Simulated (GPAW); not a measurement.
KClO3 (R3m), O K edge of atom 3, with 1 Cl at 1.51 Å (terminal, site symmetry m). Method: GPAW, LDA, full core hole (charged cell), 20-atom cell with 7.4 Å between holes, 2×2×2 k points, dipole transitions, Gaussian full width 0.9 eV up to 4 eV, rising linearly to 3.5 eV at 25 eV.

```
K Cl O
1.0
     2.91201    1.68125    3.03490
    -2.91201    1.68125    3.03490
     0.00000   -3.36250    3.03490
K Cl O
1 1 3
Direct
  0.98146 0.98146 0.98146
  0.48914 0.48914 0.48914
  0.41275 0.41275 0.82886
  0.41275 0.82886 0.41275
  0.82886 0.41275 0.41275
```

Energy from the lowest empty level; a common scale on which the isotropic spectrum has a mean of 1 over the first 20 eV.

| E (eV) | curve 1 | curve 2 |
| --- | --- | --- |
| -2.0 | 0.00 | 0.00 |
| -1.5 | 0.00 | 0.00 |
| -1.0 | 0.17 | 0.08 |
| -0.5 | 2.49 | 1.16 |
| 0.0 | 6.80 | 3.12 |
| 0.5 | 4.47 | 1.59 |
| 1.0 | 3.18 | 0.96 |
| 1.5 | 2.37 | 2.16 |
| 2.0 | 0.78 | 1.05 |
| 2.5 | 0.17 | 0.21 |
| 3.0 | 0.40 | 0.43 |
| 3.5 | 0.64 | 0.59 |
| 4.0 | 0.59 | 0.67 |
| 4.5 | 0.54 | 0.85 |
| 5.0 | 0.48 | 0.71 |
| 5.5 | 0.67 | 0.45 |
| 6.0 | 1.11 | 0.54 |
| 6.5 | 1.37 | 0.69 |
| 7.0 | 1.37 | 0.79 |
| 7.5 | 1.11 | 0.78 |
| 8.0 | 0.83 | 0.73 |
| 8.5 | 0.86 | 0.93 |
| 9.0 | 1.02 | 1.24 |
| 9.5 | 1.04 | 1.31 |
| 10.0 | 0.98 | 1.19 |
| 10.5 | 0.98 | 1.16 |
| 11.0 | 0.96 | 1.23 |
| 11.5 | 0.84 | 1.24 |
| 12.0 | 0.70 | 1.19 |
| 12.5 | 0.62 | 1.13 |
| 13.0 | 0.59 | 1.04 |
| 13.5 | 0.57 | 0.86 |
| 14.0 | 0.56 | 0.64 |
| 14.5 | 0.58 | 0.48 |
| 15.0 | 0.62 | 0.41 |
| 15.5 | 0.69 | 0.40 |
| 16.0 | 0.75 | 0.42 |
| 16.5 | 0.80 | 0.47 |
| 17.0 | 0.84 | 0.54 |
| 17.5 | 0.87 | 0.65 |
| 18.0 | 0.90 | 0.79 |
| 18.5 | 0.94 | 0.94 |
| 19.0 | 0.98 | 1.06 |
| 19.5 | 1.01 | 1.11 |
| 20.0 | 1.03 | 1.10 |
| 20.5 | 1.01 | 1.04 |
| 21.0 | 0.98 | 0.97 |
| 21.5 | 0.94 | 0.92 |
| 22.0 | 0.91 | 0.89 |
| 22.5 | 0.89 | 0.88 |
| 23.0 | 0.87 | 0.87 |
| 23.5 | 0.83 | 0.85 |
| 24.0 | 0.79 | 0.80 |
| 24.5 | 0.74 | 0.75 |
| 25.0 | 0.70 | 0.69 |
| 25.5 | 0.66 | 0.63 |
| 26.0 | 0.64 | 0.59 |
| 26.5 | 0.63 | 0.56 |
| 27.0 | 0.63 | 0.54 |
| 27.5 | 0.64 | 0.54 |
| 28.0 | 0.66 | 0.55 |
| 28.5 | 0.67 | 0.56 |
| 29.0 | 0.68 | 0.59 |
| 29.5 | 0.69 | 0.62 |
| 30.0 | 0.69 | 0.65 |
| 30.5 | 0.69 | 0.68 |
| 31.0 | 0.67 | 0.69 |
| 31.5 | 0.66 | 0.70 |
| 32.0 | 0.64 | 0.68 |

Q: The curves are for the electric vector along different Cartesian axes of the cell as given, averaged over the symmetry-equivalent atoms. Which is which?

Curve 1: along x (⊥ c) (the other in-plane axis gives the same curve within 3 %), main maxima 0.1 eV (6.85), 6.8 eV (1.40) and 9.3 eV (1.05). Curve 2: along z (c), main maxima 0.0 eV (3.12), 1.5 eV (2.16) and 9.4 eV (1.32). A K edge sees empty p states on the absorber. Each direction probes the empty orbitals that point along it. The mesh is coarse (0.46 Å⁻¹ between points), so small maxima may be mesh ripples. The structure is a computed Materials Project entry and may be a hypothetical form.

Measured cost of this study's runs, whether or not they are used above (GPAW, KClO3, cutoff 500 eV), all on 4 MPI ranks of Arm Neoverse V2, shared host:

| run | level | atoms | k-mesh | spectrum's k-mesh | empty bands | core hole | wall time |
| --- | --- | --- | --- | --- | --- | --- | --- |
| SCF | LDA | 5 | 6×6×6 | – | – | – | 13 s |
| core-level spectrum | LDA | 5 | 6×6×6 | 4×4×4 | 56 | – | 25 s |
| SCF | LDA | 20 | 2×2×2 | – | – | – | 30 s |
| core-level spectrum | LDA | 20 | 2×2×2 | 2×2×2 | 214 | FCH | 3.2 min |
| SCF | LDA, spin-polarised | 20 | 2×2×2 | – | – | XCH | 68 s |
| core-level spectrum (altered settings) | LDA | 20 | 2×2×2 | 2×2×2 | 214 | FCH | 3.2 min |

[Banner, clock and machine lines of the logs are left out without a mark of their own.]

[Logs are printed without paths, hosts, clocks, repeated set-up lines and the standing remarks that a program may print on its own settings, such as how far it seeks lower states.]

[Hosts, paths, dates, database ids (printed as entryN), source tags and the programs' standing remarks are cut or masked in the printed files.]

[Lists of maxima count a maximum above −3 eV only where it reaches 4 % of the highest in the window and stands out from its surroundings by 2 % of it (1.5 % where it reaches 55 %); shoulders and weaker maxima are passed over, and of the rest the first, up to two pre-edge ones and the few strongest are named.]
